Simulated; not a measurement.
# Formation energy and levels of the substitutional impurity Sc_Li in LiF (Fm-3m)

Wanted: the transition levels of a substitutional impurity in LiF (Fm-3m), from a cell of 54 host atoms with 1 Li taken out and 1 Sc put in.

Program: an electronic-structure code. Level of theory: place-levels on PBEsol runs: charge-transition levels and formation energies with image-charge correction and potential alignment at the atomic sites; PAW set soft_1. Results are calculated unless marked as measured.

## (1) The structure

The cell holds 54 atoms: 26 Li, 27 F and 1 Sc. Cell: a = 8.499 Å, b = 8.499 Å, c = 8.499 Å, α = 60.0°, β = 60.0°, γ = 60.0°. It derives from LiF (space group Fm-3m). Nearest the centre at fractional (0.667, 0.667, 0.333): Sc51 at 0.00 Å, F28 at 2.00 Å, F34 at 2.00 Å, F32 at 2.00 Å, F44 at 2.00 Å, F46 at 2.00 Å, F50 at 2.00 Å, Li13 at 2.83 Å.

Screening for the image-charge correction: ε∞ = 2.09, ε0 = 9.46, from a response run on this crystal (DFPT, PBEsol) at that run's own cell.

The cell's shortest repeat is 8.5 Å.

## (2) The runs of each charge state

Levels follow from differences of total energies between charge states, each relaxed by itself.

Random displacements of about 0.05 Å break the site symmetry at the start, so that the relaxation can reach a distorted minimum if there is one. Forces are taken at one point at (¼, ¼, ¼). The cell holds 1 electron fewer than the neutral one, with a uniform background that keeps it neutral on the whole. The electron count is odd, so at least one spin is unpaired; this run locks the moment at 1 μB.

The sampling was tested on the host first: at the k-points planned (1x1x1 shifted 0.25 0.25 0.25) its energy lies 0.006 eV an atom from the dense-mesh value, under the bound of 0.02 eV set for this test; that bounds the host's error, not the defect's.

One of the inputs; charge, spin and start change from state to state.

Contents of qp1_M1.relax/input.yaml:

```yaml
crystal:
  lattice:
    - [0.0, 6.00988155, 6.00988155]
    - [6.00988155, 0.0, 6.00988155]
    - [6.00988155, 6.00988155, 0.0]
  atoms:
    - { symbol: Li, position: [0.0, 0.0, 0.0] }
    - { symbol: F, position: [0.16666667, 0.16666667, 0.16666667] }
[... 6 atom lines left out ...]
    - { symbol: Li, position: [0.0, 0.33333333, 0.33333333] }
[... 3 atom lines left out ...]
    - { symbol: Li, position: [0.0, 0.66666667, 0.0] }
[... 1 atom line left out ...]
    - { symbol: Li, position: [0.0, 0.66666667, 0.33333333] }
[... 5 atom lines left out ...]
    - { symbol: Li, position: [0.33333333, 0.0, 0.33333333] }
[... 6 atom lines left out ...]
    - { symbol: F, position: [0.5, 0.5, 0.5] }
[... 3 atom lines left out ...]
    - { symbol: F, position: [0.5, 0.83333333, 0.16666667] }
    - { symbol: Li, position: [0.33333333, 0.66666667, 0.33333333] }
    - { symbol: F, position: [0.5, 0.83333333, 0.5] }
    - { symbol: Li, position: [0.33333333, 0.66666667, 0.66666667] }
[... 1 atom line left out ...]
    - { symbol: Li, position: [0.66666667, 0.0, 0.0] }
[... 1 atom line left out ...]
    - { symbol: Li, position: [0.66666667, 0.0, 0.33333333] }
    - { symbol: F, position: [0.83333333, 0.16666667, 0.5] }
[... 3 atom lines left out ...]
    - { symbol: F, position: [0.83333333, 0.5, 0.16666667] }
    - { symbol: Li, position: [0.66666667, 0.33333333, 0.33333333] }
    - { symbol: F, position: [0.83333333, 0.5, 0.5] }
    - { symbol: Li, position: [0.66666667, 0.33333333, 0.66666667] }
[... 1 atom line left out ...]
    - { symbol: Li, position: [0.66666667, 0.66666667, 0.0] }
    - { symbol: F, position: [0.83333333, 0.83333333, 0.16666667] }
    - { symbol: Sc, position: [0.66666667, 0.66666667, 0.33333333], spin: 1.0 }
[... 1 atom line left out ...]
    - { symbol: Li, position: [0.66666667, 0.66666667, 0.66666667] }
    - { symbol: F, position: [0.83333333, 0.83333333, 0.83333333] }
  host:
    repeats: [3, 3, 3]
    atoms:
      - { symbol: Li, position: [0.0, 0.0, 0.0] }
      - { symbol: F, position: [0.5, 0.5, 0.5] }
total_charge: 1
basis:
  ecutwfc: 420
  xc_grid: 2
hamiltonian:
  xc: pbesol
  pseudopotentials: { kind: paw, paw: { folder: soft_1 }, xc_functional: pbe }
kpoints:
  mp_grid: { grid: [1, 1, 1], shift: [0.25, 0.25, 0.25] }
magnetization:
  spin_polarized: true
  initial_magnetization: 1
  spin_locking: { lock_magnetization: hard }
scf:
  occupations: { method: fixed }
  max_iter: 100
output:
  forces: true
  charged_corrections:
    epsilon: 2.09
    static_epsilon: 9.46
    defect_position: [0.666667, 0.666667, 0.333333]
relax:
  f_tol: 0.02
  max_steps: 80
  random_displacement: { amplitude: 0.05, seed: 594 }
checkpoint:
  write: "../qp1_M1.relax.run"
  compress: false
  write_wavefunctions: true
  write_every: 100000
```

On the command line:

```
dft run input.yaml --threads 4 --pin off --max-ram 7536MiB --backend cpu --events-out ev --progress --plain --runs-dir out
```

The relaxed structure is kept and the sampling changed to a 2×2×2 shifted mesh.

The run of this state that the levels use, under PBEsol:

Contents of qp1_M1.point/input.yaml:

```yaml
crystal:
  checkpoint: "../qp1_M1.relax.run"
  host: checkpoint
total_charge: 1
basis:
  ecutwfc: 420
  xc_grid: 2
hamiltonian:
  xc: pbesol
  pseudopotentials: { kind: paw, paw: { folder: soft_1 }, xc_functional: pbe }
kpoints:
  mp_grid: { grid: [2, 2, 2], shift: [0.5, 0.5, 0.5] }
magnetization:
  spin_polarized: true
  initial_magnetization: 1
  spin_locking: { lock_magnetization: hard }
scf:
  occupations: { method: fermi_dirac, width: 0.01 }
  max_iter: 100
output:
  forces: true
  eigenvalues: true
  charged_corrections:
    epsilon: 2.09
    static_epsilon: 9.46
    defect_position: [0.666667, 0.666667, 0.333333]
  eigenstates: { localisation: true }
  populations: true
  efg: {}
checkpoint:
  read: "../qp1_M1.relax.run"
  write: "../qp1_M1.point.run"
  compress: false
  write_wavefunctions: false
  write_every: 100000
```

Relaxations under PBEsol at one point at (¼, ¼, ¼); times on 4 threads of Arm Neoverse N1, shared host:

```tsv
charge	moment (μB)	occupations	outcome	steps	largest displacement against the far atoms (Å)	time
0	0	fixed	not converged	-	-	34 s
0	0	fermi-dirac	converged	11	0.30	86 s
0	2	fixed	converged	11	0.33	2.3 min
+1	1	fixed	converged	8	0.12	1.9 min
+2	0	fixed	converged	8	0.15	45 s
```

Single points under PBEsol at a 2×2×2 shifted mesh; times on 4 threads of Arm Neoverse N1, shared host:

```tsv
charge	moment (μB)	occupations	outcome	time
0	0	fermi-dirac	converged	42 s
0	2	fermi-dirac	converged	1.8 min
+1	1	fermi-dirac	converged	93 s
+2	0	fermi-dirac	converged	39 s
```

Distances (Å) from Sc51 to the nearest atoms after relaxation with PBEsol:

```tsv
charge	moment (μB)	1.	2.	3.	4.	5.	6.
0	0	F 2.14	F 2.14	F 2.14	F 2.14	F 2.14	F 2.14
0	2	F 2.14	F 2.14	F 2.17	F 2.17	F 2.20	F 2.20
+1	1	F 2.05	F 2.05	F 2.12	F 2.12	F 2.12	F 2.12
+2	0	F 1.99	F 1.99	F 1.99	F 1.99	F 1.99	F 1.99
```

## (3) place-levels, PBEsol

A charged cell interacts with its images and the background, and its potential has another zero than the host's. place-levels removes the first by a point-charge model, screened by the static dielectric constant since the ions have relaxed around the charge, and the second by comparing potentials at atoms far from the defect.

The host is a run of the defect-free crystal in the same cutoffs, grids and k-points, so that basis and sampling errors cancel in part in the differences. The host is run in a cell of 2 atoms on a matching mesh. Its band edges are searched through the zone by a band path, so the gap is smaller than, or equal to, that on the mesh. Chemical potentials are energies per atom of Li (bcc) and Sc (hcp), run with the same functional and cutoff.

Contents of levels.point.yaml:

```yaml
host:
  run: host.point.run
states: [q0.point.run, q0_M2.point.run, qp1_M1.point.run, qp2.point.run]
geometry_from:
  q0.point.run: q0.relax_smeared.run
  q0_M2.point.run: q0_M2.relax.run
  qp1_M1.point.run: qp1_M1.relax.run
  qp2.point.run: qp2.relax.run
chemical_potentials:
  Li:
    energy: -202.997011
    dataset: <sha256 of the dataset>
  Sc:
    energy: -2111.370851
    dataset: <sha256 of the dataset>
epsilon: 2.09
static_epsilon: 9.46
vertical:
  - { from: qp1_M1.point.run, to: qp1_M1.point_neutral.run }
  - { from: qp2.point.run, to: qp2.point_neutral.run }
```

On the command line:

```
dft place-levels levels.point.yaml -- --threads 4 --pin off --max-ram 7536MiB
```

Numbers of over 12 decimals in the logs are rounded to 6 here.

Log:

```text
[... repeated set-up lines and file paths are left out, and long positions are rounded to six places ...]
(+2/+1) 6.015 eV above the valence edge, 3.042 eV under the conduction edge
(+1/0) 7.877 eV above the valence edge, 1.180 eV under the conduction edge
formation energy of charge +2: -8.702 eV with the Fermi level at the valence edge
formation energy of charge +1: -2.686 eV with the Fermi level at the valence edge
formation energy of charge 0: +5.191 eV with the Fermi level at the valence edge
vertical +1 to 0: no energy, since no alignment is typed
  the change from vertical[0].from (qp1_M1.point.run) to vertical[0].to (qp1_M1.point_neutral.run): by its spins about the atoms it stands at 0.666 0.667 0.334, with an rms radius of about 1.7 Å (1.0 1.0 1.0 Å across the planes of the cell's vectors); [...]
vertical +2 to 0: no energy, since no alignment is typed
  the change from vertical[1].from (qp2.point.run) to vertical[1].to (qp2.point_neutral.run): by its potential at epsilon 2.09 it stands at 0.667 0.665 0.334, with an rms radius of about 2.6 Å (1.5 1.5 1.5 Å across the planes of the cell's vectors); [...]
  edges by pbesol, gap 9.057 eV; the host is sampled to repeats of 17.00 Å
  the defect's cells are sampled to repeats of 17.00 Å, like sampling
  charge +2: -29096.2231 eV with its correction of +2.211 eV, at epsilon 9.46, aligned at sites: +0.5248 eV, mean over 21 atomic sites at or beyond 4.25 Å from the defect at [0.6667, 0.6667, 0.3333], with -0.000000 for the charge's moments and without [...]
  charge +1: -29089.2110 eV with its correction of +0.770 eV, at epsilon 9.46, aligned at sites: +0.4801 eV, mean over 21 atomic sites at or beyond 4.25 Å from the defect at [0.6667, 0.6667, 0.3333], with +0.000000 for the charge's moments and without [...]
  charge 0: +0.000 eV for its dipole among its images, +0.000 omitted
  charge 0: states[0] (q0.point.run) stands 0.324 eV higher, with a moment of 0.00 μB against 2.00
  of states[3] (qp2.point.run): it parts from the run at its places by a charge that spreads by about 1.5 Å along one vector (1.2 Å or more is wide), by its potential at epsilon 2.09, taken for that of held ions (one typed too small widens it), where the cell [...]
  of states[2] (qp1_M1.point.run): its alignment with the host at atomic sites is doubtful: the cell is too small to show whether the defect's potential has decayed: take a larger one
  of states[1] (q0_M2.point.run): its alignment with the host at atomic sites is doubtful: the cell is too small to show whether the defect's potential has decayed: take a larger one
  of states[0] (q0.point.run): its alignment with the host at atomic sites is doubtful: the cell is too small to show whether the defect's potential has decayed: take a larger one
  vertical[0].to (qp1_M1.point_neutral.run): levels filled in part (TS 0.019 eV): its energy is of no whole electron's
  of vertical[1].from (qp2.point.run): it parts from the run at its places by a charge that spreads by about 1.5 Å along one vector (1.2 Å or more is wide), by its potential at epsilon 2.09, taken for that of held ions (one typed too small widens it), where [...]
  vertical[1].to (qp2.point_neutral.run): levels filled in part (TS 0.024 eV): its energy is of no whole electron's
```

Elapsed: 0.52 s, on 4 threads of Arm Neoverse N1, shared host.

Levels between the charges placed, in eV above the valence top:

```tsv
	gap (eV)	(+2/+1)	(+1/0)
PBEsol	9.06	6.02	7.88
```

Corrections by state:

```tsv
charge	moment (μB)	image terms and alignment (eV)	band filling (eV)	ε used	over the lowest of its charge, as the program ranks them, band filling apart (eV)
+2	0.0	2.211	-	9.46	0.000
+1	1.0	0.770	-	9.46	0.000
0	2.0	0.000	-	-	0.000
0	0.0	0.000	-	-	0.324
```

The charged structures listed were also run neutral, and place-levels reads from each pair, by the potential or the spins, how wide the charge is by which they differ; that can be the carrier of either run.

```tsv
charge	rms radius (Å)	spread where it is widest against the cell (Å)	wide from (Å)	reading
+2	2.6	1.49	1.20	wide
+1	1.7	1.01	1.20	narrow
```

The neutral runs of these pairs need not share the spin of the lowest neutral state, and very wide values only mean spread over the cell.

From the program's caveats on the states, each cut to its opening words:

- charge +2: it parts from the run at its places by a charge that spreads by about 1.5 Å along one vector (1.2 Å or more is wide), by its potential at epsilon 2.09, taken [...]
- charge +2, +1 (1 μB), 0 (2 μB), 0: its alignment with the host at atomic sites is doubtful: the cell is too small to show whether the defect's potential has decayed: take a larger one

The host's formation energy from the elements is -2.957 eV per atom; it sets how far the chemical potentials can move.

Limit set by the element alone; other compounds of these elements are not counted. Chemical potentials from the elements' reference states: F 0.00 eV, Li -5.91 eV, Sc 0.00 eV. Formation energy by charge state (F-rich; gap 9.06 eV):

```tsv
charge	at valence top (eV)	at conduction bottom (eV)	correction included (eV)
+2	-14.62	3.50	2.21
+1	-8.60	0.46	0.77
0	-0.72	-0.72	0.00
```

(Fermi level (eV), lowest formation energy (eV)): (0.00, -14.62), (0.82, -12.97), (1.65, -11.32), (2.47, -9.68), (3.29, -8.03), (4.11, -6.39), (4.94, -4.73), (5.77, -3.08), (6.59, -2.01), (7.41, -1.19), (8.23, -0.72), (9.06, -0.72)

Limit set by the element alone; other compounds of these elements are not counted. Chemical potentials from the elements' reference states: Li 0.00 eV, F -5.91 eV, Sc 0.00 eV. Formation energies (Li-rich), with the Fermi level at the valence top and at the conduction bottom (gap 9.06 eV):

```tsv
charge	at valence top (eV)	at conduction bottom (eV)	correction included (eV)
+2	-8.70	9.41	2.21
+1	-2.69	6.37	0.77
0	5.19	5.19	0.00
```

(Fermi level (eV), lowest formation energy (eV)): (0.00, -8.70), (0.82, -7.06), (1.65, -5.41), (2.47, -3.77), (3.29, -2.12), (4.11, -0.47), (4.94, 1.19), (5.77, 2.83), (6.59, 3.90), (7.41, 4.73), (8.23, 5.19), (9.06, 5.19)

## (4) What came out

- gap of the host: 9.06 eV (PBEsol)
- level (plus 2/plus 1): 6.02 eV above the valence top
- level (plus 1/0): 7.88 eV above the valence top
- lowest of the charges placed, just above the valence top (0.02 eV): +2
- lowest of the charges placed, just below the conduction bottom (0.02 eV): 0
- lowest formation energy at mid-gap of the charges run, F-rich: -5.56 eV
- lowest formation energy at mid-gap of the charges run, Li-rich: 0.36 eV

Of the charges placed (0, +1 and +2), the lowest changes at 6.02 eV (+2/+1) and 7.88 eV (+1/0) above the valence top, in a gap of 9.06 eV. Charges above +2 and below 0 were not placed, so these runs say nothing of levels that involve them. States placed: +2 at 0 μB; +1 at 1 μB; 0 at 2 μB and 0 μB. Other spin states or structures, where not listed, weren't placed. Corrections reach 2.2 eV, so the cell is small for these charges and their levels are rough. Sc is taken at its element; compounds, which aren't counted here, bound the chemical potentials and would shift these formation energies. The lowest formation energy (F-rich) is negative across the gap, so the defect would form by itself: these chemical potentials lie beyond what competing compounds allow, or the host is unstable against it. The program doubts the alignment of potentials for at least one state, a sign that the cell is small. Limits: the images are only 8.5 Å apart; PBEsol makes the gap too small and tends to spread out bound carriers; where a gas molecule sets a chemical potential or the host's formation energy, its binding is uncorrected.

[Logs are printed without paths, hosts, clocks, repeated set-up lines and the standing remarks that a program may print on its own settings, such as how far it seeks lower states.]

[Hosts, paths, dates, database ids (printed as entryN), source tags and the programs' standing remarks are cut or masked in the printed files.]

[Where a table of states has a column of steps, it counts the stored structures, which are thinned; the runs took as many ionic steps or more.]

[A defect's name tells the site on which it was built; relaxed atoms can leave that site.]

[For some hosts the program warned that the k-mesh of the response run may be too coarse for force constants and the static dielectric constant; such warnings are not shown here.]
